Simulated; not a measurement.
# V_O-Zn_Al (0) in a 80-atom cell of Al2O3 (R-3c)

Aim: the structure, spin and electronic states of V_O-Zn_Al in Al2O3 (R-3c) with charge 0. The model is a cell of 80 host atoms with 1 site emptied and Zn put on another atom's site.

Calculated with an electronic-structure code; plane-wave PAW DFT, PBEsol; relaxation and single points of a defect supercell.

## 1. Set-up

The cell holds 79 atoms: 31 Al, 1 Zn and 47 O. Cell: a = 10.278 Å, b = 10.278 Å, c = 10.278 Å, α = 55.3°, β = 55.3°, γ = 55.3°. It derives from Al2O3 (space group R-3c). Nearest the centre at fractional (0.526, 0.352, 0.449): Zn2 at 0.93 Å, O18 at 2.13 Å, O47 at 2.19 Å, Al52 at 2.24 Å, O20 at 2.24 Å, O26 at 2.24 Å, Al41 at 2.47 Å, Al53 at 2.69 Å.

Coordinates:

```xyz
79
Lattice="4.7733 2.7559 8.6752 -4.7733 2.7559 8.6752 0.0000 -5.5117 8.6752" Properties=species:S:1:pos:R:3 pbc="T T T"
Al    0.0000    0.0000    8.4317
Zn    0.0000    0.0000   11.0876
Al    0.0000    0.0000    1.9253
Al    0.0000    0.0000    4.5811
O     0.9268   -1.3779    5.4220
O     1.6567    0.1137    7.5908
O    -1.6567   -0.1137    5.4220
O     0.7299    1.4916    5.4220
O    -0.7299   -1.4916    7.5908
O    -0.9268    1.3779    7.5908
Al    0.0000   -2.7559   12.7694
Al    0.0000   -2.7559   15.4252
Al    0.0000   -2.7559    6.2629
Al    0.0000   -2.7559    8.9188
O     0.9268   -4.1338    9.7597
O     1.6567   -2.6422   11.9285
O    -1.6567   -2.8696    9.7597
O     0.7299   -1.2642    9.7597
O    -0.7299   -4.2475   11.9285
O    -0.9268   -1.3779   11.9285
Al   -2.3867    1.3779   12.7694
Al   -2.3867    1.3779   15.4252
Al   -2.3867    1.3779    6.2629
Al   -2.3867    1.3779    8.9188
O    -1.4598    0.0000    9.7597
O    -0.7299    1.4916   11.9285
O    -4.0434    1.2642    9.7597
O    -1.6567    2.8696    9.7597
O    -3.1166   -0.1137   11.9285
O    -3.3135    2.7559   11.9285
Al   -2.3867   -1.3779   17.1070
Al   -2.3867   -1.3779   19.7628
Al   -2.3867   -1.3779   10.6005
Al   -2.3867   -1.3779   13.2564
O    -1.4598   -2.7559   14.0973
O    -0.7299   -1.2642   16.2661
O    -4.0434   -1.4916   14.0973
O    -1.6567    0.1137   14.0973
O    -3.1166   -2.8696   16.2661
O    -3.3135    0.0000   16.2661
Al    2.3867    1.3779   12.7694
Al    2.3867    1.3779   15.4252
Al    2.3867    1.3779    6.2629
Al    2.3867    1.3779    8.9188
O     3.3135    0.0000    9.7597
O     4.0434    1.4916   11.9285
O     0.7299    1.2642    9.7597
O     3.1166    2.8696    9.7597
O     1.4598    2.7559   11.9285
Al    2.3867   -1.3779   17.1070
Al    2.3867   -1.3779   19.7628
Al    2.3867   -1.3779   10.6005
Al    2.3867   -1.3779   13.2564
O     3.3135   -2.7559   14.0973
O     4.0434   -1.2642   16.2661
O     0.7299   -1.4916   14.0973
O     3.1166    0.1137   14.0973
O     1.6567   -2.8696   16.2661
O     1.4598    0.0000   16.2661
Al    0.0000    2.7559   17.1070
Al    0.0000    2.7559   19.7628
Al    0.0000    2.7559   10.6005
Al    0.0000    2.7559   13.2564
O     0.9268    1.3779   14.0973
O     1.6567    2.8696   16.2661
O    -1.6567    2.6422   14.0973
O     0.7299    4.2475   14.0973
O    -0.7299    1.2642   16.2661
O    -0.9268    4.1338   16.2661
Al    0.0000    0.0000   21.4446
Al    0.0000    0.0000   24.1004
Al    0.0000    0.0000   14.9382
Al    0.0000    0.0000   17.5940
O     0.9268   -1.3779   18.4349
O     1.6567    0.1137   20.6037
O    -1.6567   -0.1137   18.4349
O     0.7299    1.4916   18.4349
O    -0.7299   -1.4916   20.6037
O    -0.9268    1.3779   20.6037
```

The host's dielectric constants go in as inputs: (3.29, 3.29, 3.26) for the electrons alone, (9.66, 9.66, 11.75) with the ions, from a response run on this crystal (DFPT, PBEsol) at that run's own cell.

The cell's shortest repeat is 9.5 Å.

The run is spin-polarised, with the moment locked to 1 μB.

## 2. Relaxing the atoms, PBEsol

Each atom starts 0.05 Å or so off its site in a random direction. Forces are taken at one point at (¼, ¼, ¼). The electron count is odd, so at least one spin is unpaired; this run locks the moment at 1 μB.

The input, q0_M1.relax/input.yaml:

```yaml
crystal:
  lattice:
    - [2.38665266, 1.37793456, 4.33762254]
    - [-2.38665266, 1.37793456, 4.33762254]
    - [0.0, -2.75586912, 4.33762254]
  atoms:
    - { symbol: Al, position: [0.6479532, 0.6479532, 0.6479532] }
    - { symbol: Al, position: [0.8520468, 0.8520468, 0.8520468] }
    - { symbol: Al, position: [0.1479532, 0.1479532, 0.1479532] }
    - { symbol: Al, position: [0.3520468, 0.3520468, 0.3520468] }
    - { symbol: O, position: [0.44416831, 0.05583169, 0.75] }
    - { symbol: O, position: [0.94416831, 0.25, 0.55583169] }
    - { symbol: O, position: [0.05583169, 0.75, 0.44416831] }
    - { symbol: O, position: [0.75, 0.44416831, 0.05583169] }
    - { symbol: O, position: [0.25, 0.55583169, 0.94416831] }
    - { symbol: O, position: [0.55583169, 0.94416831, 0.25] }
  supercell: [2, 2, 2]
  defects: [{ vacancy: 48 }, { substitution: { at: 1, symbol: Zn } }]
basis:
  ecutwfc: 420
  xc_grid: 2
hamiltonian:
  xc: pbesol
  pseudopotentials: { kind: paw, paw: { folder: soft_1 }, xc_functional: pbe }
kpoints:
  mp_grid: { grid: [1, 1, 1], shift: [0.25, 0.25, 0.25] }
magnetization:
  spin_polarized: true
  initial_magnetization: 1
  spin_locking: { lock_magnetization: hard }
scf:
  occupations: { method: fixed }
  max_iter: 60
output:
  forces: true
  charged_corrections:
    epsilon: [3.29, 3.29, 3.26]
    static_epsilon: [9.66, 9.66, 11.75]
    defect_position: [0.525512, 0.35197, 0.449054]
relax:
  f_tol: 0.02
  max_steps: 80
  random_displacement: { amplitude: 0.05, seed: 2901 }
checkpoint:
  write: "../q0_M1.relax.run"
  compress: false
  write_wavefunctions: true
  write_every: 100000
```

The run is started by

```
> dft run input.yaml --threads 4 --pin off --max-ram 7536MiB --backend cpu --events-out ev --progress --plain --runs-dir out
```

Numbers of over 12 decimals in the logs are rounded to 6 here.

What it wrote:

```text
[... repeated set-up lines and file paths are left out, and long positions are rounded to six places ...]
Engine: dft, aarch64-unknown-linux-gnu
Pseudopotentials: kind: paw
Pseudopotential: Al, paw, valence charge 3, recommended cutoff 420 eV (normal), soft_1/Al.paw
Pseudopotential: Zn, paw, valence charge 12, recommended cutoff 420 eV (normal), soft_1/Zn.paw
Pseudopotential: O, paw, valence charge 6, recommended cutoff 420 eV (normal), soft_1/O.paw
Functional definition: PBEsol
  exchange = pbesol_x
  correlation = pbesol_c
Crystal: 79 atoms, lattice volume = 684.717 Å³
Basis set: ecut = 420 eV, 13355 PW (Γ), exchange–correlation on 144×144×144 points (8 copies of the dense FFT grid, shifted against one another)
Bands: 273, of which v1, the nominal top of the filled ones, is band 194 counted from 1 (193 counted from 0)
Symmetry: 1 space group operations
k-points: 1
Non-local potential: Al, projectors of the file, l = 0: 2, l = 1: 2, l = 2: 1
Non-local potential: Zn, projectors of the file, l = 0: 2, l = 1: 2, l = 2: 3, l = 3: 1
Non-local potential: O, projectors of the file, l = 0: 2, l = 1: 2, l = 2: 1
PAW form: soft (Blöchl's): semilocal exchange-correlation on the pseudo side does not see the compensation charge
PAW frozen core: Al, regenerated for the run's functional, and the local potential with it (the file was generated under x = pbe(κ = 0.804, μ = 0.219515), c = pbe(β = 0.066725))
PAW frozen core: Zn, regenerated for the run's functional, and the local potential with it (the file was generated under x = pbe(κ = 0.804, μ = 0.219515), c = pbe(β = 0.066725))
PAW frozen core: O, regenerated for the run's functional, and the local potential with it (the file was generated under x = pbe(κ = 0.804, μ = 0.219515), c = pbe(β = 0.066725))
PAW one-centre angular grid: Al, 110 points (default); XC on 64 Gauss nodes
PAW one-centre angular grid: Zn, 590 points (default); XC on 64 Gauss nodes
PAW one-centre angular grid: O, 110 points (default); XC on 64 Gauss nodes
Initial density: superposition of atomic densities (chi_scale 0.1, normalization cell, long waves kept (reshape's long-wave potential 0.58 eV rms))
Starting moments: Σ|m| = 1 μB on 79 of 79 sites
Initial wavefunctions: pseudopotential atomic-orbital guess
Functional: x = pbesol(κ = 0.804, μ = 0.123457), c = pbesol(β = 0.046)
SCF iter   1: F=—  HF=-46043.953248 eV  |F-HF|=—  |Δ(HF+E_count)|=         —  Δρ=6.04e-2 (↑5.98e-2 ↓6.04e-2)  dr2=9.53e1  dr2_m=8.11e-2  M=1.000 μB ∫|m|=1.017 μB  β_m=0.30  ethr=3.10e-3  ⟨swp⟩=5.0  Hψ=1682  notcnv=0  defer=154
preconditioner: auto → Resta (q_TF=auto, 2.481 Å⁻¹)  ε∞=3.4  [insulator: Δε(μ)=2.310 eV  Ē_g=18.197 eV  n_scr=174 (ndim 8)  ℏωp=27.9 eV  f_vac=0.000  ε∞_Penn≈3.4]
spin=Collinear: Resta preconditioning applied to the charge; magnetization (m = ρ↑ − ρ↓) channel mixes plain (no charge-response kernel on spin).
SCF iter   2: F=—  HF=-46023.391286 eV  |F-HF|=—  |Δ(HF+E_count)|=    2.06e1  Δρ=2.97e-2 (↑2.93e-2 ↓2.97e-2)  dr2=2.53e1  dr2_m=4.21e-2  M=1.000 μB ∫|m|=1.035 μB  β_m=0.44  ethr=3.10e-3  ⟨swp⟩=3.5  Hψ=1116  notcnv=0  defer=154
SCF iter   3: F=—  HF=-46016.523354 eV  |F-HF|=—  |Δ(HF+E_count)|=    6.87e0  Δρ=1.21e-2 (↑1.21e-2 ↓1.21e-2)  dr2=2.29e0  dr2_m=9.97e-3  M=1.000 μB ∫|m|=1.029 μB  β_m=0.66  ethr=3.10e-3  ⟨swp⟩=3.0  Hψ=794  notcnv=0  defer=155
SCF iter   4: F=—  HF=-46016.126687 eV  |F-HF|=—  |Δ(HF+E_count)|=   3.97e-1  Δρ=2.11e-3 (↑1.97e-3 ↓2.11e-3)  dr2=7.02e-2  dr2_m=4.62e-4  M=1.000 μB ∫|m|=1.034 μB  β_m=0.79  ethr=5.91e-4  ⟨swp⟩=3.0  Hψ=803  notcnv=0  defer=155
SCF iter   5: F=—  HF=-46016.143066 eV  |F-HF|=—  |Δ(HF+E_count)|=   1.64e-2  Δρ=1.26e-3 (↑1.17e-3 ↓1.26e-3)  dr2=2.14e-2  dr2_m=3.32e-5  M=1.000 μB ∫|m|=1.035 μB  β_m=0.64  ethr=1.81e-5  ⟨swp⟩=3.0  Hψ=864  notcnv=0  defer=155
SCF iter   6: F=—  HF=-46016.133807 eV  |F-HF|=—  |Δ(HF+E_count)|=   9.26e-3  Δρ=3.70e-4 (↑3.08e-4 ↓3.70e-4)  dr2=2.20e-3  dr2_m=1.49e-5  M=1.000 μB ∫|m|=1.035 μB  β_m=0.64  ethr=5.52e-6  ⟨swp⟩=3.0  Hψ=703  notcnv=0  defer=155
SCF iter   7: F=—  HF=-46016.134092 eV  |F-HF|=—  |Δ(HF+E_count)|=   2.84e-4  Δρ=1.49e-4 (↑1.36e-4 ↓1.49e-4)  dr2=3.14e-4  dr2_m=1.55e-6  M=1.000 μB ∫|m|=1.035 μB  β_m=0.69  ethr=5.69e-7  ⟨swp⟩=2.0  Hψ=677  notcnv=0  defer=155
SCF iter   8: F=—  HF=-46016.134220 eV  |F-HF|=—  |Δ(HF+E_count)|=   1.29e-4  Δρ=6.99e-5 (↑6.41e-5 ↓6.99e-5)  dr2=8.44e-5  dr2_m=3.06e-7  M=1.000 μB ∫|m|=1.035 μB  β_m=0.78  ethr=8.13e-8  ⟨swp⟩=3.0  Hψ=700  notcnv=0  defer=155
SCF iter   9: F=-46016.134255 eV  HF=-46016.134253 eV  |F-HF|=1.06e-6  |Δ(HF+E_count)|=   3.32e-5  Δρ=1.36e-5 (↑1.19e-5 ↓1.36e-5)  dr2=3.67e-6  dr2_m=2.69e-8  M=1.000 μB ∫|m|=1.035 μB  ethr=2.58e-9  ⟨swp⟩=3.0  Hψ=1856  notcnv=0
SCF 1 converged in 9 iterations: F = -46016.134255 eV  dr2 = 3.67e-6
  greatest PAW one-centre occupation: 0.995 electrons in one spin orbital (limit 2), on the Zn atom at site 1 (counted from 0), in its partial waves of l = 2
relax step   1: F+E_penalty+E_count = -46016.13425452 eV  Δ(F+E_penalty+E_count) = +0.000e0 eV  max|allowed force component| = 3.227e0 eV/Å  Δτ_max = 0.0000 Å  (9 SCF iters, dr2 threshold 1.00e-5 eV, accepted)
[... the SCF cycles and remarks between the steps are left out from here to the last step ...]
relax step   2: F+E_penalty+E_count = -46018.02037433 eV  Δ(F+E_penalty+E_count) = -1.886e0 eV  max|allowed force component| = 1.692e0 eV/Å  Δτ_max = 0.0752 Å  (6 SCF iters, dr2 threshold 1.00e-4 eV, accepted)
relax step   3: F+E_penalty+E_count = -46019.20184777 eV  Δ(F+E_penalty+E_count) = -1.181e0 eV  max|allowed force component| = 5.267e-1 eV/Å  Δτ_max = 0.2000 Å  (6 SCF iters, dr2 threshold 1.00e-4 eV, accepted)
relax step   4: F+E_penalty+E_count = -46019.24293460 eV  Δ(F+E_penalty+E_count) = -4.109e-2 eV  max|allowed force component| = 1.715e-1 eV/Å  Δτ_max = 0.1486 Å  (6 SCF iters, dr2 threshold 2.69e-5 eV, accepted)
relax step   5: F+E_penalty+E_count = -46019.25062610 eV  Δ(F+E_penalty+E_count) = -7.692e-3 eV  max|allowed force component| = 9.592e-2 eV/Å  Δτ_max = 0.0336 Å  (6 SCF iters, dr2 threshold 2.85e-6 eV, accepted)
relax step   6: F+E_penalty+E_count = -46019.25216316 eV  Δ(F+E_penalty+E_count) = -1.537e-3 eV  max|allowed force component| = 1.651e-2 eV/Å  Δτ_max = 0.0200 Å  (6 SCF iters, dr2 threshold 9.76e-7 eV, accepted)
iter 1 solved again at ethr=3.02e-11 eV; its pass at ethr=3.10e-3 eV (dr2=1.17e-7 eV) is discarded
SCF iter   1: F=—  HF=-46019.252163 eV  |F-HF|=—  |Δ(HF+E_count)|=         —  Δρ=2.33e-6 (↑2.33e-6 ↓2.30e-6)  dr2=1.17e-7  dr2_m=7.21e-10  M=1.000 μB ∫|m|=1.036 μB  β_m=0.30  ethr=3.02e-11  ⟨swp⟩=1.0  Hψ=1242  notcnv=0  defer=148
iter 2 did not close the SCF: its close was put off for a magnetic moment that had not settled (scf_convergence_deferred on its scf_iter line)
SCF iter   2: F=-46019.252163 eV  HF=-46019.252163 eV  |F-HF|=1.43e-8  |Δ(HF+E_count)|=   1.42e-8  Δρ=1.43e-6 (↑1.42e-6 ↓1.43e-6)  dr2=5.12e-8  dr2_m=4.26e-10  M=1.000 μB ∫|m|=1.036 μB  β_m=0.50  ethr=2.58e-11  ⟨swp⟩=2.0  Hψ=1308  notcnv=0
SCF iter   3: F=-46019.252163 eV  HF=-46019.252163 eV  |F-HF|=3.22e-9  |Δ(HF+E_count)|=   3.73e-9  Δρ=6.53e-7 (↑6.20e-7 ↓6.53e-7)  dr2=1.00e-8  dr2_m=8.06e-11  M=1.000 μB ∫|m|=1.036 μB  ethr=1.32e-11  ⟨swp⟩=1.0  Hψ=1252  notcnv=0
SCF 7 converged in 3 iterations: F = -46019.252163 eV  dr2 = 1.00e-8
relax step   7: F+E_penalty+E_count = -46019.25216320 eV  Δ(F+E_penalty+E_count) = -3.829e-8 eV  max|allowed force component| = 1.659e-2 eV/Å  Δτ_max = 0.0000 Å  (3 SCF iters, accepted)
NSCF: frozen V_eff on 1 k-points
the band table was solved once a step of the walk had ended and its energy, with any forces and stress, was formed, with the checks that follow a solve (2784 applications of the Hamiltonian). They found nothing against the state; [...]
SCF converged after 3 iterations
Magnetization: 1.0000 μB (194.0000 up, 193.0000 down)
Absolute magnetization: 1.0451 μB (∫|ρ↑−ρ↓|, with the PAW one-centre terms)
Spin contamination: 0.0019 ħ² per cell (⟨S²⟩ above its minimum at these occupations)
Per-site moments (μB) at R_I (Å): [(3.497644068814889e-5, 0.781176), (0.044251, 0.809369), (0.000182007, 0.763293), [... 76 left out ...]
Free energy (F): -46019.252163 eV
Harris-Foulkes:  -46019.252163 eV  (|F-HF|=3.22e-9)
Internal energy: -46019.252163 eV  (E = F + TS)
E sigma→0 (E₀):  -46019.252163 eV
Fermi energy:    9.709287 (↑ 9.709287, ↓ 7.933886) eV
--- Per-component energies (eV) ---
  E_band       = 473.808814
  E_kinetic    = 9039.803519
  E_local      = -17618.832771  (includes V_loc(G=0)·N_el)
  E_nonlocal   = 3592.217381
  E_hartree    = 6701.095068
  E_xc         = -4645.713897
  E_vxc        = -5340.411963  (∫ρ·V_xc dr)
  E_paw        = -23426.976416  (= ΣΔE_a)
  E_vpaw       = -2601.196200  (= ΣTr[D̂ρ^β])
  E_aug_tail   = 0.036971  (compensation charges beyond the density's cutoff)
  E_ewald      = -19663.931216
  E_core_change = 3.049199  (= ΣΔE_core)
  E_smearing   = -0.000000  (= −TS)
  E_closure    = 0.000000  (closes the sum)
  Σ components = -46019.252163   (vs F -46019.252163, Δ=0.00e0)
--- Forces (eV/Å), atoms counted from 1 ---
  atom   1  Al    -0.00547827     0.00360097     0.00034207
  atom   2  Zn     0.00578510     0.00184470    -0.01334848
  [... 13 atoms left out ...]
  atom  16  O      0.00523709     0.00364925    -0.00102995
  [... 1 atom left out ...]
  atom  18  O      0.00845986     0.00478832     0.00283436
  [... 1 atom left out ...]
  atom  20  O      0.01659043     0.00429243    -0.00583766
  [... 4 atoms left out ...]
  atom  25  O      0.00086857     0.00458480     0.00289161
  atom  26  O      0.00673023     0.00354574    -0.00514482
  [... 14 atoms left out ...]
  atom  41  Al    -0.00845088     0.00425603     0.00526137
  [... 5 atoms left out ...]
  atom  47  O     -0.00198636    -0.01138202     0.00799716
  [... 4 atoms left out ...]
  atom  52  Al     0.00243912     0.00043812     0.00127995
  atom  53  Al    -0.00284910    -0.00130856    -0.00198296
  [... 26 atoms left out ...]
  max |Σ_I F_I| component: 1.06e-5 eV/Å
--- Band table (eV) ---
  k-point 0 ↑: bands = ["-11.5918", "-11.0793", "-10.7141", "-10.6377", [... 265 left out ...] "20.3391", "20.3953", "20.5063", "20.5302"]
  k-point 0 ↓: bands = ["-11.5842", "-11.0716", "-10.7060", "-10.6297", [... 265 left out ...] "20.3653", "20.4187", "20.5199", "20.5499"]
--- Relaxed structure (7 steps of the walk, 7 accepted, 0 SCFs on fresh bases) ---
  F+E_penalty+E_count = -46019.25216320 eV   max|allowed force component| = 1.659e-2 eV/Å
  atoms:
    - { symbol: Al, position: [0.327469, 0.329064, 0.326968] }
    - { symbol: Zn, position: [0.455368, 0.416077, 0.435435] }
    [... 13 atoms left out ...]
    - { symbol: O, position: [0.475146, 0.128665, 0.770298] }
    [... 1 atom left out ...]
    - { symbol: O, position: [0.376983, 0.211014, 0.530577] }
    [... 1 atom left out ...]
    - { symbol: O, position: [0.269110, 0.474544, 0.634587] }
    [... 4 atoms left out ...]
    - { symbol: O, position: [0.213773, 0.529548, 0.373466] }
    - { symbol: O, position: [0.476892, 0.636469, 0.265862] }
    [... 14 atoms left out ...]
    - { symbol: Al, position: [0.835559, 0.329304, 0.314801] }
    [... 5 atoms left out ...]
    - { symbol: O, position: [0.533003, 0.373219, 0.215180] }
    [... 4 atoms left out ...]
    - { symbol: Al, position: [0.568259, 0.063912, 0.578971] }
    - { symbol: Al, position: [0.678646, 0.170881, 0.685467] }
    [... 26 atoms left out ...]
```

It took 2 min on 4 threads of Arm Neoverse V1, shared host; peak memory 2.3 GiB; 7.9 min of CPU time.

Step by step:

```tsv
step	energy less that of the first step (eV)	largest force component (eV/Å)
1	0.0000	3.2267
2	-1.8861	1.6924
3	-3.0676	0.5267
4	-3.1087	0.1715
5	-3.1164	0.0959
6	-3.1179	0.0165
7	-3.1179	0.0166
```

The atoms that moved most (Å, from the sites as typed, ahead of the random displacement, the mean shift of all atoms taken out):

```tsv
atom	dx	dy	dz	length
Zn2	0.186	-0.004	0.246	0.308
Al52	0.019	-0.077	-0.098	0.126
O26	-0.033	0.106	0.032	0.116
Al41	0.028	0.092	0.063	0.115
O20	-0.055	-0.076	0.024	0.097
O18	0.061	-0.045	-0.060	0.097
Al1	-0.009	0.002	0.096	0.097
Al53	0.036	-0.064	0.056	0.092
```

The largest force component ends at 0.0166 eV/Å, within the tolerance of 0.02 eV/Å. The energy fell by 3.12 eV, counted from the randomly displaced start.

Neighbours of the ideal centre at the end:

```tsv
atom	distance (Å)
Zn2	0.666
O18	2.193
O47	2.246
O20	2.326
Al52	2.331
O26	2.344
Al41	2.576
O16	2.688
```

(Part 1 of 2 ends here.)

[Logs are printed without paths, hosts, clocks, repeated set-up lines and the standing remarks that a program may print on its own settings, such as how far it seeks lower states.]

[Hosts, paths, dates, database ids (printed as entryN), source tags and the programs' standing remarks are cut or masked in the printed files.]

[A defect's name tells the site on which it was built; relaxed atoms can leave that site.]

[For some hosts the program warned that the k-mesh of the response run may be too coarse for force constants and the static dielectric constant; such warnings are not shown here.]
